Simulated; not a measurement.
# The substitutional impurity Ba_Ga in GaN (P6_3mc) at charge +1

Wanted: the geometry of Ba_Ga at charge +1 in GaN (P6_3mc), and the states that it brings. We take a cell of 72 host atoms with 1 Ga taken out and 1 Ba put in.

Main program and level: unnamed code; plane-wave PAW DFT, r2SCAN; relaxation and single points of a defect supercell at fixed charge in a uniform background.

### Step 1. The starting structure

The cell holds 72 atoms: 35 Ga, 36 N and 1 Ba. Its edges and angles: a = 9.550 Å, b = 9.550 Å, c = 10.368 Å, α = 90.0°, β = 90.0°, γ = 120.0°. It derives from GaN (space group P6_3mc). Nearest the centre at fractional (0.444, 0.556, 0.500): Ba34 at 0.00 Å, N11 at 1.95 Å, N43 at 1.95 Å, N35 at 1.95 Å, N40 at 1.95 Å, Ga13 at 3.18 Å, Ga41 at 3.18 Å, Ga9 at 3.18 Å. The cell carries charge +1.

Coordinates:

```xyz
72
Lattice="9.5498 0.0000 0.0000 -4.7749 8.2704 0.0000 0.0000 0.0000 10.3677" Properties=species:S:1:pos:R:3 pbc="T T T"
Ga    1.5916    0.9189    2.5873
Ga    0.0000    1.8379    5.1792
N     1.5916    0.9189    4.5405
N     0.0000    1.8379    1.9486
Ga    1.5916    0.9189    7.7711
Ga    0.0000    1.8379   10.3630
N     1.5916    0.9189    9.7243
N     0.0000    1.8379    7.1324
Ga    0.0000    3.6757    2.5873
Ga   -1.5916    4.5947    5.1792
N     0.0000    3.6757    4.5405
N    -1.5916    4.5947    1.9486
Ga    0.0000    3.6757    7.7711
Ga   -1.5916    4.5947   10.3630
N     0.0000    3.6757    9.7243
N    -1.5916    4.5947    7.1324
Ga   -1.5916    6.4325    2.5873
Ga   -3.1833    7.3515    5.1792
N    -1.5916    6.4325    4.5405
N    -3.1833    7.3515    1.9486
Ga   -1.5916    6.4325    7.7711
Ga   -3.1833    7.3515   10.3630
N    -1.5916    6.4325    9.7243
N    -3.1833    7.3515    7.1324
Ga    4.7749    0.9189    2.5873
Ga    3.1833    1.8379    5.1792
N     4.7749    0.9189    4.5405
N     3.1833    1.8379    1.9486
Ga    4.7749    0.9189    7.7711
Ga    3.1833    1.8379   10.3630
N     4.7749    0.9189    9.7243
N     3.1833    1.8379    7.1324
Ga    3.1833    3.6757    2.5873
Ba    1.5916    4.5947    5.1792
N     3.1833    3.6757    4.5405
N     1.5916    4.5947    1.9486
Ga    3.1833    3.6757    7.7711
Ga    1.5916    4.5947   10.3630
N     3.1833    3.6757    9.7243
N     1.5916    4.5947    7.1324
Ga    1.5916    6.4325    2.5873
Ga    0.0000    7.3515    5.1792
N     1.5916    6.4325    4.5405
N     0.0000    7.3515    1.9486
Ga    1.5916    6.4325    7.7711
Ga    0.0000    7.3515   10.3630
N     1.5916    6.4325    9.7243
N     0.0000    7.3515    7.1324
Ga    7.9582    0.9189    2.5873
Ga    6.3665    1.8379    5.1792
N     7.9582    0.9189    4.5405
N     6.3665    1.8379    1.9486
Ga    7.9582    0.9189    7.7711
Ga    6.3665    1.8379   10.3630
N     7.9582    0.9189    9.7243
N     6.3665    1.8379    7.1324
Ga    6.3665    3.6757    2.5873
Ga    4.7749    4.5947    5.1792
N     6.3665    3.6757    4.5405
N     4.7749    4.5947    1.9486
Ga    6.3665    3.6757    7.7711
Ga    4.7749    4.5947   10.3630
N     6.3665    3.6757    9.7243
N     4.7749    4.5947    7.1324
Ga    4.7749    6.4325    2.5873
Ga    3.1833    7.3515    5.1792
N     4.7749    6.4325    4.5405
N     3.1833    7.3515    1.9486
Ga    4.7749    6.4325    7.7711
Ga    3.1833    7.3515   10.3630
N     4.7749    6.4325    9.7243
N     3.1833    7.3515    7.1324
```

Screening for the image-charge correction: ε∞ = (5.83, 5.83, 6.02), ε0 = (10.10, 10.10, 11.19), computed on the host (DFPT, PBEsol, on the r2SCAN cell), and a cell off the functional's own equilibrium shifts the ionic part.

The cell's shortest repeat is 9.5 Å.

Spin is on, and the cell's moment is fixed at 2 μB.

### Step 2. Relaxation, r2SCAN

Random displacements of about 0.05 Å break the site symmetry at the start, so that the relaxation can reach a distorted minimum if there is one. Forces are taken at one point at (¼, ¼, ¼). The cell holds 1 electron fewer than the neutral one, with a uniform background that keeps it neutral on the whole. The moment is locked at 2 μB to get this spin state; other moments, where tried, are runs of their own.

Input file qp1_M2.relax/input.yaml:

```yaml
crystal:
  lattice:
    - [9.54981763, 0.0, 0.0]
    - [-4.77490882, 8.27038467, 0.0]
    - [0.0, 0.0, 10.36766323]
  atoms:
    - { symbol: Ga, position: [0.22222222, 0.11111111, 0.24955312] }
    - { symbol: Ga, position: [0.11111111, 0.22222222, 0.49955312] }
    - { symbol: "N", position: [0.22222222, 0.11111111, 0.43794688] }
    - { symbol: "N", position: [0.11111111, 0.22222222, 0.18794688] }
    - { symbol: Ga, position: [0.22222222, 0.11111111, 0.74955312] }
    - { symbol: Ga, position: [0.11111111, 0.22222222, 0.99955312] }
    - { symbol: "N", position: [0.22222222, 0.11111111, 0.93794688] }
    - { symbol: "N", position: [0.11111111, 0.22222222, 0.68794688] }
    - { symbol: Ga, position: [0.22222222, 0.44444444, 0.24955312] }
    - { symbol: Ga, position: [0.11111111, 0.55555556, 0.49955312] }
    - { symbol: "N", position: [0.22222222, 0.44444444, 0.43794688] }
    - { symbol: "N", position: [0.11111111, 0.55555556, 0.18794688] }
    - { symbol: Ga, position: [0.22222222, 0.44444444, 0.74955312] }
    - { symbol: Ga, position: [0.11111111, 0.55555556, 0.99955312] }
    - { symbol: "N", position: [0.22222222, 0.44444444, 0.93794688] }
    - { symbol: "N", position: [0.11111111, 0.55555556, 0.68794688] }
    - { symbol: Ga, position: [0.22222222, 0.77777778, 0.24955312] }
    - { symbol: Ga, position: [0.11111111, 0.88888889, 0.49955312] }
    - { symbol: "N", position: [0.22222222, 0.77777778, 0.43794688] }
    - { symbol: "N", position: [0.11111111, 0.88888889, 0.18794688] }
    - { symbol: Ga, position: [0.22222222, 0.77777778, 0.74955312] }
    - { symbol: Ga, position: [0.11111111, 0.88888889, 0.99955312] }
    - { symbol: "N", position: [0.22222222, 0.77777778, 0.93794688] }
    - { symbol: "N", position: [0.11111111, 0.88888889, 0.68794688] }
    - { symbol: Ga, position: [0.55555556, 0.11111111, 0.24955312] }
    - { symbol: Ga, position: [0.44444444, 0.22222222, 0.49955312] }
    - { symbol: "N", position: [0.55555556, 0.11111111, 0.43794688] }
    - { symbol: "N", position: [0.44444444, 0.22222222, 0.18794688] }
    - { symbol: Ga, position: [0.55555556, 0.11111111, 0.74955312] }
    - { symbol: Ga, position: [0.44444444, 0.22222222, 0.99955312] }
    - { symbol: "N", position: [0.55555556, 0.11111111, 0.93794688] }
    - { symbol: "N", position: [0.44444444, 0.22222222, 0.68794688] }
    - { symbol: Ga, position: [0.55555556, 0.44444444, 0.24955312] }
    - { symbol: Ba, position: [0.44444444, 0.55555556, 0.49955312] }
    - { symbol: "N", position: [0.55555556, 0.44444444, 0.43794688] }
    - { symbol: "N", position: [0.44444444, 0.55555556, 0.18794688] }
    - { symbol: Ga, position: [0.55555556, 0.44444444, 0.74955312] }
    - { symbol: Ga, position: [0.44444444, 0.55555556, 0.99955312] }
    - { symbol: "N", position: [0.55555556, 0.44444444, 0.93794688] }
    - { symbol: "N", position: [0.44444444, 0.55555556, 0.68794688] }
    - { symbol: Ga, position: [0.55555556, 0.77777778, 0.24955312] }
    - { symbol: Ga, position: [0.44444444, 0.88888889, 0.49955312] }
    - { symbol: "N", position: [0.55555556, 0.77777778, 0.43794688] }
    - { symbol: "N", position: [0.44444444, 0.88888889, 0.18794688] }
    - { symbol: Ga, position: [0.55555556, 0.77777778, 0.74955312] }
    - { symbol: Ga, position: [0.44444444, 0.88888889, 0.99955312] }
    - { symbol: "N", position: [0.55555556, 0.77777778, 0.93794688] }
    - { symbol: "N", position: [0.44444444, 0.88888889, 0.68794688] }
    - { symbol: Ga, position: [0.88888889, 0.11111111, 0.24955312] }
    - { symbol: Ga, position: [0.77777778, 0.22222222, 0.49955312] }
    - { symbol: "N", position: [0.88888889, 0.11111111, 0.43794688] }
    - { symbol: "N", position: [0.77777778, 0.22222222, 0.18794688] }
    - { symbol: Ga, position: [0.88888889, 0.11111111, 0.74955312] }
    - { symbol: Ga, position: [0.77777778, 0.22222222, 0.99955312] }
    - { symbol: "N", position: [0.88888889, 0.11111111, 0.93794688] }
    - { symbol: "N", position: [0.77777778, 0.22222222, 0.68794688] }
    - { symbol: Ga, position: [0.88888889, 0.44444444, 0.24955312] }
    - { symbol: Ga, position: [0.77777778, 0.55555556, 0.49955312] }
    - { symbol: "N", position: [0.88888889, 0.44444444, 0.43794688] }
    - { symbol: "N", position: [0.77777778, 0.55555556, 0.18794688] }
    - { symbol: Ga, position: [0.88888889, 0.44444444, 0.74955312] }
    - { symbol: Ga, position: [0.77777778, 0.55555556, 0.99955312] }
    - { symbol: "N", position: [0.88888889, 0.44444444, 0.93794688] }
    - { symbol: "N", position: [0.77777778, 0.55555556, 0.68794688] }
    - { symbol: Ga, position: [0.88888889, 0.77777778, 0.24955312] }
    - { symbol: Ga, position: [0.77777778, 0.88888889, 0.49955312] }
    - { symbol: "N", position: [0.88888889, 0.77777778, 0.43794688] }
    - { symbol: "N", position: [0.77777778, 0.88888889, 0.18794688] }
    - { symbol: Ga, position: [0.88888889, 0.77777778, 0.74955312] }
    - { symbol: Ga, position: [0.77777778, 0.88888889, 0.99955312] }
    - { symbol: "N", position: [0.88888889, 0.77777778, 0.93794688] }
    - { symbol: "N", position: [0.77777778, 0.88888889, 0.68794688] }
  host:
    repeats: [3, 3, 2]
    atoms:
      - { symbol: Ga, position: [0.66666667, 0.33333333, 0.49910624] }
      - { symbol: Ga, position: [0.33333333, 0.66666667, 0.99910624] }
      - { symbol: "N", position: [0.66666667, 0.33333333, 0.87589376] }
      - { symbol: "N", position: [0.33333333, 0.66666667, 0.37589376] }
total_charge: 1
basis:
  ecutwfc: 500
  xc_grid: 2
hamiltonian:
  xc: r2scan
  pseudopotentials: { kind: paw, paw: { folder: soft_1 } }
kpoints:
  mp_grid: { grid: [1, 1, 1], shift: [0.25, 0.25, 0.25] }
magnetization:
  spin_polarized: true
  initial_magnetization: 2
  spin_locking: { lock_magnetization: hard }
scf:
  occupations: { method: fixed }
  max_iter: 60
output:
  forces: true
  charged_corrections:
    epsilon: [5.83, 5.83, 6.02]
    static_epsilon: [10.1, 10.1, 11.19]
    defect_position: [0.444444, 0.555556, 0.499553]
relax:
  f_tol: 0.02
  max_steps: 80
  random_displacement: { amplitude: 0.05, seed: 5735 }
checkpoint:
  write: "../qp1_M2.relax.run"
  compress: false
  write_wavefunctions: true
  write_every: 100000
```

Command:

```sh
> dft run input.yaml --threads 4 --pin off --max-ram 15073MiB --backend cpu --events-out ev --progress --plain --runs-dir out
```

Numbers of over 12 decimals in the logs are rounded to 6 here.

The log of the run:

```text
[... repeated set-up lines and file paths are left out, and long positions are rounded to six places ...]
Warning: This run holds its total moment fixed (magnetization.spin_locking.lock_magnetization: hard) and mixes its density by anderson or broyden (scf.mixing.algorithm, typed or taken by auto). [...]
Engine: dft, aarch64-unknown-linux-gnu
Pseudopotentials: kind: paw
Pseudopotential: Ga, paw, valence charge 13, recommended cutoff 500 eV (meta_gga), soft_1/Ga.paw
Pseudopotential: N, paw, valence charge 5, recommended cutoff 500 eV (meta_gga), soft_1/N.paw
Pseudopotential: Ba, paw, valence charge 10, recommended cutoff 500 eV (meta_gga), soft_1/Ba.paw
Functional definition: r2SCAN
  parameter k0 = 0.174
  parameter k1 = 0.065
  parameter a1 = 4.9479
  exchange = r2scan_x(k0 = k0, k1 = k1, a1 = a1)
  correlation = r2scan_c
Crystal: 72 atoms, lattice volume = 818.845 Å³
Basis set: ecut = 500 eV, 20899 PW (Γ), exchange–correlation on 144×144×160 points (8 copies of the dense FFT grid, shifted against one another)
Bands: 395, of which v1, the nominal top of the filled ones, is band 322 counted from 1 (321 counted from 0)
Symmetry: 1 space group operations
k-points: 1
Non-local potential: Ga, projectors of the file, l = 0: 2, l = 1: 2, l = 2: 3, l = 3: 1
Non-local potential: N, projectors of the file, l = 0: 2, l = 1: 2, l = 2: 1
Non-local potential: Ba, projectors of the file, l = 0: 3, l = 1: 2, l = 2: 2, l = 3: 2
PAW form: soft (Blöchl's): semilocal exchange-correlation on the pseudo side does not see the compensation charge
PAW frozen core: Ga, regenerated for the run's functional (the file was generated under x = pbe(κ = 0.804, μ = 0.219515), c = pbe(β = 0.066725))
PAW frozen core: N, regenerated for the run's functional (the file was generated under x = pbe(κ = 0.804, μ = 0.219515), c = pbe(β = 0.066725))
PAW frozen core: Ba, regenerated for the run's functional (the file was generated under x = pbe(κ = 0.804, μ = 0.219515), c = pbe(β = 0.066725))
PAW one-centre angular grid: Ga, 590 points (default); XC on 160 Gauss nodes
PAW one-centre angular grid: N, 302 points (default); XC on 160 Gauss nodes
PAW one-centre angular grid: Ba, 302 points (default); XC on 160 Gauss nodes
Initial density: superposition of atomic densities (chi_scale 0.1, normalization cell, long waves kept (reshape's long-wave potential 0.19 eV rms))
Starting moments: Σ|m| = 2 μB on 72 of 72 sites
Initial wavefunctions: pseudopotential atomic-orbital guess
Functional: x = r2scan, c = r2scan; τ floored in thin density (d = 2e-4 eV/Å³)
SCF iter   1: F=—  HF=-152547.529779 eV  |F-HF|=—  |Δ(HF+E_count)|=         —  Δρ=6.17e-2 (↑6.05e-2 ↓6.17e-2)  dr2=1.31e2  dr2_τ=2.78e0  dr2_m=1.02e-1  M=2.000 μB ∫|m|=2.051 μB  β_m=1.20  ethr=3.10e-3  ⟨swp⟩=4.0  Hψ=2298  notcnv=0  defer=140
preconditioner: auto → Resta (q_TF=auto, 2.621 Å⁻¹)  ε∞=4.5  [insulator: Δε(μ)=0.122 eV  Ē_g=17.657 eV  n_scr=236 (ndim 8)  ℏωp=32.9 eV  f_vac=0.000  ε∞_Penn≈4.5]
spin=Collinear: Resta preconditioning applied to the charge; magnetization (m = ρ↑ − ρ↓) channel mixes plain (no charge-response kernel on spin).
SCF iter   2: F=—  HF=-152526.121998 eV  |F-HF|=—  |Δ(HF+E_count)|=    2.14e1  Δρ=3.93e-2 (↑3.93e-2 ↓3.89e-2)  dr2=3.92e1  dr2_τ=2.36e-1  dr2_m=3.96e-1  M=2.000 μB ∫|m|=2.548 μB  β_m=1.20  ethr=3.10e-3  ⟨swp⟩=3.0  Hψ=1518  notcnv=0  defer=139  κ⁻¹=1.0e0(r=1)
SCF iter   3: F=—  HF=-152522.401457 eV  |F-HF|=—  |Δ(HF+E_count)|=    3.72e0  Δρ=2.05e-2 (↑2.02e-2 ↓2.05e-2)  dr2=8.58e0  dr2_τ=5.83e-2  dr2_m=1.17e-1  M=2.000 μB ∫|m|=2.407 μB  β_m=1.20  ethr=3.10e-3  ⟨swp⟩=2.5  Hψ=1518  notcnv=0  defer=138  κ⁻¹=1.4e-1(r=2)
SCF iter   4: F=—  HF=-152522.268919 eV  |F-HF|=—  |Δ(HF+E_count)|=   1.33e-1  Δρ=1.07e-2 (↑1.07e-2 ↓1.05e-2)  dr2=2.11e0  dr2_τ=2.16e-2  dr2_m=1.24e-2  M=2.000 μB ∫|m|=2.272 μB  β_m=1.20  ethr=1.33e-3  ⟨swp⟩=2.5  Hψ=878  notcnv=0  defer=141  κ⁻¹=1.9e-2(r=3)
SCF iter   5: F=—  HF=-152522.247493 eV  |F-HF|=—  |Δ(HF+E_count)|=   2.14e-2  Δρ=5.09e-3 (↑4.84e-3 ↓5.09e-3)  dr2=5.46e-1  dr2_τ=5.84e-3  dr2_m=3.14e-3  M=2.000 μB ∫|m|=2.202 μB  β_m=1.20  ethr=3.28e-4  ⟨swp⟩=2.0  Hψ=1404  notcnv=0  defer=142  κ⁻¹=5.1e-3(r=4)
SCF iter   6: F=—  HF=-152522.260377 eV  |F-HF|=—  |Δ(HF+E_count)|=   1.29e-2  Δρ=2.00e-3 (↑2.00e-3 ↓1.96e-3)  dr2=7.53e-2  dr2_τ=9.79e-4  dr2_m=3.70e-3  M=2.000 μB ∫|m|=2.185 μB  β_m=1.20  ethr=8.48e-5  ⟨swp⟩=2.5  Hψ=1407  notcnv=0  defer=142  κ⁻¹=1.0e-3(r=5)
SCF iter   7: F=—  HF=-152522.290147 eV  |F-HF|=—  |Δ(HF+E_count)|=   2.98e-2  Δρ=1.56e-3 (↑1.45e-3 ↓1.56e-3)  dr2=4.09e-2  dr2_τ=2.95e-4  dr2_m=7.62e-4  M=2.000 μB ∫|m|=2.187 μB  β_m=1.20  ethr=1.17e-5  ⟨swp⟩=2.5  Hψ=1303  notcnv=0  defer=142  κ⁻¹=1.7e-4(r=6)
SCF iter   8: F=—  HF=-152522.303947 eV  |F-HF|=—  |Δ(HF+E_count)|=   1.38e-2  Δρ=8.73e-4 (↑8.73e-4 ↓8.52e-4)  dr2=1.18e-2  dr2_τ=9.21e-5  dr2_m=1.75e-4  M=2.000 μB ∫|m|=2.190 μB  β_m=1.20  ethr=6.36e-6  ⟨swp⟩=3.0  Hψ=1304  notcnv=0  defer=142  κ⁻¹=8.4e-5(r=7)
SCF iter   9: F=—  HF=-152522.308353 eV  |F-HF|=—  |Δ(HF+E_count)|=   4.41e-3  Δρ=4.89e-4 (↑4.08e-4 ↓4.89e-4)  dr2=3.62e-3  dr2_τ=5.47e-5  dr2_m=2.99e-4  M=2.000 μB ∫|m|=2.191 μB  β_m=1.20  ethr=1.84e-6  ⟨swp⟩=2.0  Hψ=1302  notcnv=0  defer=142  κ⁻¹=2.5e-5(r=8)
[...]
relax step   9: F+E_penalty+E_count = -152531.08100274 eV  Δ(F+E_penalty+E_count) = -5.391e-4 eV  max|allowed force component| = 1.929e-2 eV/Å  Δτ_max = 0.0107 Å  (14 SCF iters, accepted)
NSCF: frozen V_eff on 1 k-points
the band table was solved once a step of the walk had ended and its energy, with any forces and stress, was formed, with the checks that follow a solve (3037 applications of the Hamiltonian). They found nothing against the state; [...]
iter 1 solved again at ethr=1.52e-12 eV; its pass at ethr=3.10e-3 eV (dr2=9.80e-9 eV) is discarded
SCF iter   1: F=—  HF=-152531.081003 eV  |F-HF|=—  |Δ(HF+E_count)|=         —  Δρ=7.92e-7 (↑5.69e-7 ↓7.92e-7)  dr2=9.78e-9  dr2_τ=1.69e-10  dr2_m=7.70e-10  M=2.000 μB ∫|m|=2.336 μB  β_m=1.20  ethr=1.52e-12  ⟨swp⟩=2.0  Hψ=2839  notcnv=0
SCF iter   2: F=-152531.081003 eV  HF=-152531.081003 eV  |F-HF|=1.75e-10  |Δ(HF+E_count)|=   3.96e-9  Δρ=5.96e-7 (↑4.28e-7 ↓5.96e-7)  dr2=7.39e-9  dr2_τ=4.90e-11  dr2_m=1.91e-10  M=2.000 μB ∫|m|=2.336 μB  ethr=1.52e-12  ⟨swp⟩=2.0  Hψ=1442  notcnv=0
SCF 10 converged in 2 iterations: F = -152531.081003 eV  dr2 = 7.39e-9
NSCF: frozen V_eff on 1 k-points
the band table was solved once a step of the walk had ended and its energy, with any forces and stress, was formed, with the checks that follow a solve (2212 applications of the Hamiltonian). They found nothing against the state; [...]
SCF converged after 2 iterations
Stability not checked: this state was not tested for a lower state beside it, because the mixer in use, unlike msr1, does not test its closes by its own steps (another_mixer; see scf.mixing.algorithm and scf.lower_state_search)
Magnetization: 2.0000 μB (323.0000 up, 321.0000 down)
Absolute magnetization: 2.3378 μB (∫|ρ↑−ρ↓|, with the PAW one-centre terms)
Spin contamination: 0.0160 ħ² per cell (⟨S²⟩ above its minimum at these occupations)
Per-site moments (μB) at R_I (Å): [(3.233257425797832e-5, 0.797058), (0.00202959, 0.788588), (0.00278502, 0.799629), [... 69 left out ...]
Free energy (F): -152531.081003 eV
Harris-Foulkes:  -152531.081003 eV  (|F-HF|=1.75e-10)
Internal energy: -152531.081003 eV  (E = F + TS)
E sigma→0 (E₀):  -152531.081003 eV
Fermi energy:    9.924686 (↑ 9.609992, ↓ 9.924686) eV
--- Per-component energies (eV) ---
  E_band       = -363.824732
  E_kinetic    = 8717.553090
  E_local      = -50583.196252  (includes V_loc(G=0)·N_el)
  E_nonlocal   = -1724.468726
  E_hartree    = 31979.324915
  E_xc         = -4297.426316
  E_vxc        = -5122.784174  (∫ρ·V_xc dr)
  E_paw        = -80305.087413  (= ΣΔE_a)
  E_vpaw       = -15888.140483  (= ΣTr[D̂ρ^β])
  E_aug_tail   = 0.000889  (compensation charges beyond the density's cutoff)
  E_vtau       = 278.561149  (kinetic-family band-sum trace: ∫τ·v_τ [+ j·A + Jᵃ·Aᵃ] dr)
  E_ewald      = -56293.929989
  E_core_change = -23.851201  (= ΣΔE_core)
  E_smearing   = -0.000000  (= −TS)
  E_closure    = -0.000000  (closes the sum)
  E_deformation_potential = 18.582055  (in the stress; not in F)
  Σ components = -152531.081003   (vs F -152531.081003, Δ=0.00e0)
--- Forces (eV/Å), atoms counted from 1 ---
  atom   1  Ga    -0.00304500     0.00268296     0.00093825
  atom   2  Ga    -0.00235746     0.00158829    -0.00637339
  [... 6 atoms left out ...]
  atom   9  Ga    -0.00332286    -0.00026270     0.00365856
  [... 1 atom left out ...]
  atom  11  N      0.00023144     0.00511762    -0.00184116
  [... 1 atom left out ...]
  atom  13  Ga     0.00104917    -0.00072722     0.00988041
  [... 19 atoms left out ...]
  atom  33  Ga     0.00461283    -0.00196403     0.01510221
  atom  34  Ba     0.01925760    -0.00931936    -0.00097497
  atom  35  N     -0.01074793     0.00577767    -0.00216610
  [... 4 atoms left out ...]
  atom  40  N     -0.00177435     0.00202708    -0.00986766
  atom  41  Ga    -0.00245232    -0.00008031    -0.00145046
  [... 1 atom left out ...]
  atom  43  N     -0.00234357     0.00626625    -0.00610513
  [... 1 atom left out ...]
  atom  45  Ga     0.00272939     0.00075558     0.00255768
  [... 27 atoms left out ...]
  max |Σ_I F_I| component: 4.29e-3 eV/Å
--- Charged-cell corrections in eV (Makov–Payne, q = +1.000 e, ε = [10.100, 10.100, 11.190]) ---
  F (periodic)     = -152531.081003  (uncorrected; the corrections below are reported, never added to it)
  E_corr1          = +0.209877  (monopole, q²α_M/2ε̄L, of the cell on which ε is isotropic)
  F Makov-Payne    = -152530.871126  (F + E_corr1; no measured alignment; for a localised charge, not one spread in a band: unchecked)
  no potential alignment in this run, which stands beside a crystal: run the host's input off dft write-host-input, and read the two finished runs by dft place-levels (neither reads a slab, a wire or a sheet, whose cell leaves a vacuum)
--- Band table (eV) ---
  k-point 0 ↑: bands = ["-16.5634", "-6.9937", "-6.8381", "-6.7469", [... 387 left out ...] "18.9088", "18.9708", "19.0132", "19.1201"]
  k-point 0 ↓: bands = ["-16.4479", "-6.8907", "-6.7147", "-6.6665", [... 387 left out ...] "18.9387", "18.9953", "19.0555", "19.1515"]
--- Relaxed structure (9 steps of the walk, 9 accepted, 0 SCFs on fresh bases) ---
  F+E_penalty+E_count = -152531.08100274 eV   max|allowed force component| = 1.929e-2 eV/Å
  atoms:
    - { symbol: Ga, position: [0.221854, 0.110556, 0.248345] }
    - { symbol: Ga, position: [0.105131, 0.217343, 0.499716] }
    [... 6 atoms left out ...]
    - { symbol: Ga, position: [0.215443, 0.441265, 0.239340] }
    [... 1 atom left out ...]
    - { symbol: N, position: [0.177561, 0.423807, 0.421803] }
    [... 1 atom left out ...]
    - { symbol: Ga, position: [0.215193, 0.441188, 0.761684] }
    [... 19 atoms left out ...]
    - { symbol: Ga, position: [0.559528, 0.440607, 0.237520] }
    - { symbol: Ba, position: [0.447988, 0.553494, 0.509080] }
    - { symbol: N, position: [0.581251, 0.418812, 0.420841] }
    [... 4 atoms left out ...]
    - { symbol: N, position: [0.444321, 0.555420, 0.738974] }
    - { symbol: Ga, position: [0.558767, 0.784623, 0.238888] }
    [... 1 atom left out ...]
    - { symbol: N, position: [0.576784, 0.823446, 0.421419] }
    [... 1 atom left out ...]
    - { symbol: Ga, position: [0.558664, 0.784621, 0.761736] }
    [... 27 atoms left out ...]
```

The job ended after 17 min (4 threads of Arm Neoverse V1, shared host; peak memory 4.9 GiB; 67 min of CPU time).

(Part 1 of 2 ends here.)

[Logs are printed without paths, hosts, clocks, repeated set-up lines and the standing remarks that a program may print on its own settings, such as how far it seeks lower states.]

[Hosts, paths, dates, database ids (printed as entryN), source tags and the programs' standing remarks are cut or masked in the printed files.]

[A defect's name tells the site on which it was built; relaxed atoms can leave that site.]

[For some hosts the program warned that the k-mesh of the response run may be too coarse for force constants and the static dielectric constant; such warnings are not shown here.]
